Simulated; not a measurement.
# Ta2O5 (P2/m): how G0W0 depends on its starting point, part 2 of 2

How much of the starting functional survives in the G0W0 gap of Ta2O5 (P2/m)?

G0W0 on several functionals, plane waves, PAW. Known limits of the many-body steps: not at the basis limit; no spin-orbit coupling; coarse k mesh.

So far. Step 2 (G0W0 on LDA): The gap on the mesh goes from 2.11 eV to 3.53 eV, a correction of +1.42 eV. Between the two edge states, bare exchange in place of the xc potential would open the gap by 10.67 eV, and correlation takes back 9.25 eV.

In doubt: masses and optical values from hybrid runs of this build are listed as unsure (steps 3, 4), which bears on the screening that GW takes from such a start.

### Step 3. G0W0 on HSE06

One-shot GW remembers its start. Another functional's orbitals and levels show by how much.

This step: G0W0 on HSE06, plane waves, PAW; PAW set soft_1.

File input.yaml:

```yaml
crystal:
  lattice:
    - [3.8414080139, 0.0, 0.0]
    - [0.0, 3.86271575, 0.0]
    - [-1.8189421445, 0.0, 6.5289594201]
  atoms:
    - { symbol: Ta, position: [0.64953073, 0.0, 0.79131453] }
    - { symbol: Ta, position: [0.35046927, 0.0, 0.20868547] }
    - { symbol: O, position: [0.6621243, 0.5, 0.79832929] }
    - { symbol: O, position: [0.3378757, 0.5, 0.20167071] }
    - { symbol: O, position: [0.18976057, 0.0, 0.87062125] }
    - { symbol: O, position: [0.81023943, 0.0, 0.12937875] }
    - { symbol: O, position: [0.5, 0.0, 0.5] }
kpoints:
  mp_grid: { grid: [4, 4, 4] }
hamiltonian:
  xc: hse06
  pseudopotentials: { kind: paw, paw: { folder: soft_1 } }
scf:
  occupations: { method: fixed }
gw:
  n_empty_bands: 356
  ecut_chi: 138
  qp_bands: [v2, c2]
  qp_kpoints: band_edges
  screening: { model: contour_deformation }
```

Command:

```sh
> dft run input.yaml --threads 3 --pin off --max-ram 92160MiB --backend cuda --events-out ev --progress --plain --runs-dir out --devices 1 --max-vram 13GiB
```

Numbers of over 12 decimals in the logs are rounded to 6 here.

Output:

```text
GPUs: using 1 of 1 available (devices: 1).
[...]
davidson cushion auto → on  (no smearing: the cushion is to keep the highest requested band from converging to the state above it; pin scf.eigensolver.cushion to override)
[...]
GPU FFT provider: cuFFT
GPU libraries: cuBLAS 13.8.2, cuFFT 12.4.0, cuSOLVER 12.3.4
Crystal: 7 atoms, lattice volume = 96.878 Å³
Basis set: ecut = 420 eV, 1913 PW (Γ)
Bands: 35, of which v1, the nominal top of the filled ones, is band 28 counted from 1 (27 counted from 0)
Symmetry: 4 space group operations
[...]
k-points: 30 of 64
[...]
GPU buffer pool allocated for 34992 grid points (all kernels)
[...]
SCF iter   1: F=—  HF=-22712.140279 eV  |F-HF|=—  |Δ(HF+E_count)|=         —  Δρ=7.62e-2  dr2=5.35e0  ethr=1.00e-1  ⟨swp⟩=4.0  Hψ=3294  notcnv=0
[...]
SCF iter   6: F=-22711.203252 eV  HF=-22711.203196 eV  |F-HF|=5.59e-5  |Δ(HF+E_count)|=   8.56e-4  Δρ=6.72e-4  dr2=1.74e-4  ethr=5.54e-6  ⟨swp⟩=3.0  Hψ=2550  notcnv=0
SCF 1 stopped early in 6 iterations: F = -22711.203252 eV  dr2 = 1.74e-4
[...]
GPU FFT provider: cuFFT
GPU libraries: cuBLAS 13.8.2, cuFFT 12.4.0, cuSOLVER 12.3.4
[...]
GPU buffer pool allocated for 34992 grid points (all kernels)
[...]
Free energy (F): -22711.304331 eV
Frozen-core exchange: fock
[...]
Internal energy: -22711.304331 eV  (E = F + TS)
E sigma→0 (E₀):  -22711.304331 eV
Fermi energy:    5.951138 eV
[...]
--- Band table (eV; the first three rows and the last of 30) ---
  k-point 0: bands = [... 24 lower, 4.8998, 5.1353, 5.2385, 5.3737, 9.6588, 10.0844, 10.2438]
  k-point 1: bands = [... 24 lower, 4.9485, 5.0306, 5.1603, 5.3095, 9.6365, 10.1089, 10.1940]
  k-point 2: bands = [... 24 lower, 4.9118, 5.0729, 5.0802, 5.1864, 9.6159, 10.1330, 10.1508]
  k-point 29: bands = [... 24 lower, 3.8642, 5.2210, 5.8180, 5.9511, 10.6836, 12.6945, 13.2240]
  guard bands above this table: 4 of the run's 35 bands. The solve was not asked for them (output.publish_guard_bands: true or output.eigenvalues: true publishes all)
[...]
0    27      5.2385   -27.8109     4.1724   -23.7454  0.7823     5.3452     5.3453  root
     0    28      5.3737   -25.6735     4.0381   -21.7273  0.7679     5.4656     5.4657  root
     0    29      9.6588   -12.7381    -4.3349   -17.6000  0.8262    10.1882    10.1859  root
     0    30     10.0844   -12.9954    -4.4866   -18.0248  0.8224    10.6299    10.6273  root
     1    27      5.1603   -27.7995     4.1488   -23.7482  0.7829     5.2577     5.2579  root
     1    28      5.3095   -25.5405     4.0447   -21.5784  0.7669     5.3919     5.3920  root
     1    29      9.6365   -12.7105    -4.3260   -17.5615  0.8265    10.1638    10.1615  root
     1    30     10.1089   -13.0288    -4.4959   -18.0698  0.8221    10.6567    10.6540  root
[...]
29    27      5.8180   -26.3149     4.2915   -22.1880  0.7689     5.9822     5.9826  root
    29    28      5.9511   -26.4954     4.2956   -22.3783  0.7689     6.1292     6.1296  root
    29    29     10.6836   -13.1590    -4.6134   -18.3495  0.8163    11.2640    11.2607  root
    29    30     12.6945   -14.7709    -4.9758   -20.4248  0.7884    13.3789    13.3726  root
```

Wall time 2 min (1 × NVIDIA H100 80GB HBM3 (shared by 6 runs) with 3 threads of AMD EPYC 7R13 (Zen 3), shared host); peak memory 2.5 GiB; 2.6 min of CPU time.

This step gave:

```yaml
bands_summed: 384
rpa_eps_infinity_on_this_mesh_eigenvalues: 3.587, 3.624, 4.924
plane_waves_in_the_screening_matrix: 365
q_points_in_the_mesh: 64
g0w0_gap_on_the_mesh: 4.010 eV
k_of_the_valence_top: -0.5, -0.5, -0.5
k_of_the_conduction_bottom: 0, 0, -0.5
starting_gap_on_the_mesh: 3.665 eV
z_at_the_valence_top: 0.7689
z_at_the_conduction_bottom: 0.8267
least_direct_g0w0_gap_on_the_computed_points: 4.720 eV
```

Against the run with 4×4×4 mesh, 356 empty bands, screening to 138 eV, PAW set soft_1 files on LDA, the gap moves by +0.48 eV, while the start moved by +1.56 eV.

### Step 4. G0W0 on PBE0

This step: G0W0 on PBE0, plane waves, PAW; PAW set soft_1.

Edit input.yaml of step 3 so:

```diff
@@ -16,3 +16,3 @@
 hamiltonian:
-  xc: hse06
+  xc: pbe0
   pseudopotentials: { kind: paw, paw: { folder: soft_1 } }
```

Output:

```text
GPUs: using 1 of 1 available (devices: 1).
[...]
GPU FFT provider: cuFFT
GPU libraries: cuBLAS 13.8.2, cuFFT 12.4.0, cuSOLVER 12.3.4
Crystal: 7 atoms, lattice volume = 96.878 Å³
Basis set: ecut = 420 eV, 1913 PW (Γ)
Bands: 35, of which v1, the nominal top of the filled ones, is band 28 counted from 1 (27 counted from 0)
Symmetry: 4 space group operations
[...]
k-points: 30 of 64
[...]
1    29      9.9960   -12.6852    -4.2147   -17.1628  0.8370    10.2594    10.2590  root
     1    30     10.4759   -13.0061    -4.3760   -17.6646  0.8329    10.7590    10.7584  root
[...]
29    27      5.4215   -26.3216     4.1482   -22.6004  0.7820     5.8468     5.8485  root
    29    28      5.5550   -26.5014     4.1530   -22.7898  0.7819     5.9946     5.9965  root
    29    29     11.0608   -13.1326    -4.4817   -17.9271  0.8276    11.3744    11.3736  root
    29    30     13.0918   -14.7549    -4.8131   -19.9947  0.8024    13.5205    13.5185  root
[key lines of the parts left out:]
Free energy (F): -22706.977591 eV
Fermi energy:    5.554998 eV
```

Run time: 90 s. Hardware: 1 × NVIDIA H100 80GB HBM3 (shared by 6 runs) with 3 threads; peak memory 2.5 GiB.

Numbers from this step:

```yaml
bands_summed: 384
rpa_eps_infinity_on_this_mesh_eigenvalues: 3.394, 3.413, 4.509
plane_waves_in_the_screening_matrix: 365
g0w0_gap_on_the_mesh: 4.240 eV
k_of_the_valence_top: -0.5, -0.5, -0.5
k_of_the_conduction_bottom: 0, 0, -0.5
starting_gap_on_the_mesh: 4.420 eV
least_direct_g0w0_gap_on_the_computed_points: 4.954 eV
```

Against the run with 4×4×4 mesh, 356 empty bands, screening to 138 eV, PAW set soft_1 files on HSE06, the gap moves by +0.23 eV, while the start moved by +0.76 eV.

### Step 5. Side by side

All on the 4×4×4 mesh with 356 empty bands and screening to 138 eV. Times are wall times on 1 × NVIDIA H100 80GB HBM3 (shared by 6 runs) with 3 threads of AMD EPYC 7R13 (Zen 3), shared host, good to a factor of about two.

| start | starting gap (eV) | shift (eV) | G0W0 gap (eV) | RPA ε∞ (harmonic mean) | Z (valence, conduction) | time |
| --- | --- | --- | --- | --- | --- | --- |
| LDA | 2.11 | +1.42 | 3.53 | 5.42 | 0.73, 0.79 | 57 s |
| HSE06 | 3.66 | +0.34 | 4.01 | 3.96 | 0.77, 0.83 | 2 min |
| PBE0 | 4.42 | −0.18 | 4.24 | 3.71 | 0.78, 0.84 | 90 s |

The parts of the quasiparticle energy at the two band edges (eV; QP = start + Σx + Σc − Vxc):

| run | edge | start | Σx | Σc | Vxc | Z | QP |
| --- | --- | --- | --- | --- | --- | --- | --- |
| LDA | valence top | 6.65 | -26.36 | 4.67 | -21.35 | 0.73 | 6.32 |
| LDA | conduction bottom | 8.76 | -13.10 | -4.58 | -18.76 | 0.79 | 9.84 |
| HSE06 | valence top | 5.95 | -26.50 | 4.30 | -22.38 | 0.77 | 6.13 |
| HSE06 | conduction bottom | 9.62 | -12.69 | -4.32 | -17.53 | 0.83 | 10.14 |
| PBE0 | valence top | 5.55 | -26.50 | 4.15 | -22.79 | 0.78 | 6.00 |
| PBE0 | conduction bottom | 9.97 | -12.66 | -4.21 | -17.13 | 0.84 | 10.24 |

For a hybrid start, Vxc holds its share of exact exchange.

### Step 6. What came out

| Quantity | Value |
| --- | --- |
| G0W0@LDA | 3.53 eV (start 2.11 eV) |
| G0W0@HSE06 | 4.01 eV (start 3.66 eV) |
| G0W0@PBE0 | 4.24 eV (start 4.42 eV) |
| known limits | not at the basis limit; no spin-orbit coupling; coarse k mesh |

In words: The starting gaps span 2.31 eV and the G0W0 gaps 0.71 eV. Between LDA and PBE0, 0.71 eV of the 2.31 eV survives, 31 %. PBE0 screens less than LDA (ε∞ 3.71 against 5.42). Of the 0.71 eV by which its G0W0 gap is higher, the correlation part gives +0.89 eV, and exchange with the one-particle terms, which follow the orbitals, −0.18 eV. On PBE0 the correction is negative: that start lies above its own G0W0 value. The smallest correction, −0.18 eV, is on PBE0, the start nearest to reproducing itself. Bands and cutoff are finite, so the gap is not at the basis limit. The miss can reach some tenths of an eV and take either sign; the mesh is an error of its own. The 4×4×4 mesh is coarse for this cell (its supercell is 15 Å along the shortest edge). The RPA ε∞ on it, from the LDA start, is 4.64, 4.91 and 7.48; such meshes misread the long-range screening, most where the gap is narrow. The program warns that the mesh is coarse for exact exchange, which bears on the hybrid start's gap. The many-body steps are scalar-relativistic: spin-orbit coupling is not in them.

[Paths, hosts, dates, memory and timing lines, banners, echoed tables and standing remarks are left out of the program output.]

[Logs are printed without paths, hosts, clocks, repeated set-up lines and the standing remarks that a program may print on its own settings, such as how far it seeks lower states.]

[Runs of the session that timed out or met a known fault of the program may be left out.]

[Cells called generated may have been cut or substituted from an entry of the Crystallography Open Database or the Materials Project.]

[Hosts, paths, dates, database ids (printed as entryN), source tags and the programs' standing remarks are cut or masked in the printed files.]
